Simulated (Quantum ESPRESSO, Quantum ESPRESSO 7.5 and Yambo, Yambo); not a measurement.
**NaYS2 (R-3m): G0W0 on several meshes in Yambo**

Aim: the GW shift of NaYS2 (R-3m) against the k mesh.

Method: LDA and many-body steps on it, plane waves, in Quantum ESPRESSO 7.5 and Yambo 5.3.0.

Report form: the programs' logs are mostly left out.

### Step 1. The starting structure

It takes space group R-3m (No. 166, trigonal). The conventional cell has a = 3.960 Å, b = 3.960 Å, c = 19.867 Å, α = 90.00°, β = 90.00°, γ = 120.00°. Na has 6 S at 2.91 Å nearest. Y has 6 S at 2.74 Å nearest. Nearest to S lie 3 Y at 2.74 Å and 3 Na at 2.91 Å. Farther neighbours and most contacts between anions are not listed.

The cell and positions come from the Crystallography Open Database and are kept as given unless a step says otherwise.

### Step 2. Empty states on the mesh, 4×4×4 mesh, 391 bands

This step: Quantum ESPRESSO 7.5; DFT, LDA, plane waves, norm-conserving pseudopotentials.

The sums over transitions need many empty states on a uniform mesh; this step solves for them.

Input file pw.in:

```
&control
  calculation = 'nscf'
  prefix = 'x'
  outdir = 'o'
  pseudo_dir = 'pseudo'
/
&system
  ibrav = 0
  nat = 4
  ntyp = 3
  ecutwfc = 76.0
  nbnd = 391
  force_symmorphic = .true.
/
&electrons
  conv_thr = 1e-9
  electron_maxstep = 80
  diago_full_acc = .true.
  diago_thr_init = 5e-6
/
ATOMIC_SPECIES
  Na 22.99 Na.upf
  Y 88.906 Y.upf
  S 32.06 S.upf
CELL_PARAMETERS angstrom
  1.9802000000 1.1432690030 6.6223333333
  -1.9802000000 1.1432690030 6.6223333333
  -0.0000000000 -2.2865380061 6.6223333333
ATOMIC_POSITIONS crystal
  Na 0.0000000000 0.0000000000 0.0000000000
  Y 0.5000000000 0.5000000000 0.5000000000
  S 0.2426000000 0.2426000000 0.2426000000
  S 0.7574000000 0.7574000000 0.7574000000
K_POINTS automatic
  4 4 4 0 0 0
```

Run with:

```sh
$ OMP_NUM_THREADS=1 mpirun -n 4 pw.x -nk 4 -in pw.in > pw.out
```

Wall time 4 min (4 MPI ranks of Arm Neoverse V1, shared host); peak memory 1.2 GiB; 16 min of CPU time.

This step gave:

| Item | Value |
| --- | --- |
| gap | 2.103 eV |
| k of the valence top | 0, 0, 0 |
| k of the conduction bottom | 0, -0.5, -0.5 |
| least direct gap | 2.926 eV |
| k points computed | 13 |
| lowest point of the top converged band, above the valence top | 139.5628 eV |

On this mesh the gap is 2.103 eV.

The density comes from a self-consistent run that is not shown.

### Step 3. Conversion and set-up

This step: Yambo 5.3.0; conversion and set-up on LDA, plane waves, norm-conserving pseudopotentials.

The states are converted to the many-body program's format and the q mesh is built.

Run with:

```sh
$ (cd o/x.save; p2y > p2y.log; mv SAVE ../..); yambo > setup.log
```

### Step 4. 4×4×4

G0W0 replaces the xc potential by the self-energy, built once from these orbitals. Only a window of levels is corrected, while the sums run over the empty bands that the input names.

This step: G0W0 on LDA, plane waves, norm-conserving pseudopotentials.

Input file gw2.in:

```
HF_and_locXC
gw0
dyson
ppa
em1d
rim_cut
RandQpts= 1000000
RandGvec= 1 RL
EXXRLvcs= 76 Ry
VXCRLvcs= 304 Ry
Chimod= "HARTREE"
% BndsRnXp
 1 | 169 |
%
NGsBlkXp= 10 Ry
% LongDrXp
 1 | 1 | 1 |
%
% GbndRnge
 1 | 169 |
%
DysSolver= "n"
ExtendOut
PPAPntXp= 27.21138 eV
% QPkrange
 1 | 1 | 15 | 18 |
 7 | 7 | 15 | 18 |
%
```

Run with:

```sh
$ OMP_NUM_THREADS=1 mpirun -n 4 yambo -F gw2.in -J gw2 -C gw2 > gw2.log
```

This step gave:

* G0W0 gap on the points computed: 3.825 eV
* starting gap on the mesh: 2.103 eV
* k of the valence top: 0, 0, 0
* k of the conduction bottom: 0, -0.5, -0.5
* least direct G0W0 gap on the computed points: 4.703 eV
* Z at the valence top: 0.7822
* Z at the conduction bottom: 0.8151

The gap on the mesh goes from 2.10 eV to 3.82 eV, a correction of +1.72 eV.

### Step 5. Empty states on the mesh, 2×2×2 mesh, 169 bands

This step: Quantum ESPRESSO 7.5; DFT, LDA, plane waves, norm-conserving pseudopotentials.

pw.in: that of step 2 with these lines changed.

```diff
@@ -11,3 +11,3 @@
   ecutwfc = 76.0
-  nbnd = 391
+  nbnd = 169
   force_symmorphic = .true.
@@ -34,2 +34,2 @@
 K_POINTS automatic
-  4 4 4 0 0 0
+  2 2 2 0 0 0
```

Run with:

```sh
$ OMP_NUM_THREADS=1 mpirun -n 4 pw.x -nk 4 -in pw.in > pw.out
```

It took 26 s on 4 MPI ranks; peak memory 0.68 GiB; 1.8 min of CPU time.

Numbers from this step:

```yaml
gap: 2.103 eV
k_of_the_valence_top: 0, 0, 0
k_of_the_conduction_bottom: 0, -0.5, -0.5
least_direct_gap: 2.926 eV
k_points_computed: 4
lowest_point_of_the_top_converged_band_above_the_valence_top: 73.3724 eV
```

On this mesh the gap is 2.103 eV.

### Step 6. Conversion and set-up

This step: Yambo 5.3.0; conversion and set-up on LDA, plane waves, norm-conserving pseudopotentials.

Run with:

```sh
$ (cd o/x.save; p2y > p2y.log; mv SAVE ../..); yambo > setup.log
```

### Step 7. 2×2×2

This step: G0W0 on LDA, plane waves, norm-conserving pseudopotentials.

gw10.in, as its differences from gw2.in of step 4:

```diff
@@ -26,3 +26,3 @@
  1 | 1 | 15 | 18 |
- 7 | 7 | 15 | 18 |
+ 3 | 3 | 15 | 18 |
 %
```

Run with:

```sh
$ OMP_NUM_THREADS=1 mpirun -n 4 yambo -F gw10.in -J gw10 -C gw10 > gw10.log
```

Numbers from this step:

```yaml
g0w0_gap_on_the_points_computed: 3.853 eV
starting_gap_on_the_mesh: 2.103 eV
k_of_the_valence_top: 0, 0, 0
k_of_the_conduction_bottom: 0, -0.5, -0.5
least_direct_g0w0_gap_on_the_computed_points: 4.696 eV
z_at_the_valence_top: 0.7796
z_at_the_conduction_bottom: 0.8120
```

Against G0W0 in Yambo (4×4×4 mesh, 169 bands, screening to 136.1 eV, Godby-Needs plasmon pole), the gap moves by +0.029 eV.

### Step 8. Side by side

| run | mesh | bands | screening cutoff (eV) | DFT gap (eV) | gap on the mesh (eV) | direct (eV) |
| --- | --- | --- | --- | --- | --- | --- |
| 4×4×4 | 4×4×4 | 169 | 136.1 | 2.103 | 3.825 | 4.703 |
| 2×2×2 | 2×2×2 | 169 | 136.1 | 2.103 | 3.853 | 4.696 |

### Step 9. What came out

| Item | Value |
| --- | --- |
| 4×4×4 | 3.825 eV |
| 2×2×2 | 3.853 eV |
| known limits | not at the basis limit; no spin-orbit coupling; coarse k mesh |

What this shows: 2×2×2: +0.029 eV against 4×4×4. Bands and cutoff are finite, so the gap is not at the basis limit. The miss can reach some tenths of an eV and take either sign; the mesh is an error of its own. In the G0W0 runs levels were corrected at 2 k points alone, so a gap called «on the mesh» is the least over those, and an edge elsewhere would be missed. The many-body steps are scalar-relativistic: spin-orbit coupling is not in them.

[Paths, hosts, dates, memory and timing lines, banners, echoed tables and standing remarks are left out of the program output.]

[Logs are printed without paths, hosts, clocks, repeated set-up lines and the standing remarks that a program may print on its own settings, such as how far it seeks lower states.]

[Runs of the session that timed out or met a known fault of the program may be left out.]

[Hosts, paths, dates, database ids (printed as entryN), source tags and the programs' standing remarks are cut or masked in the printed files.]
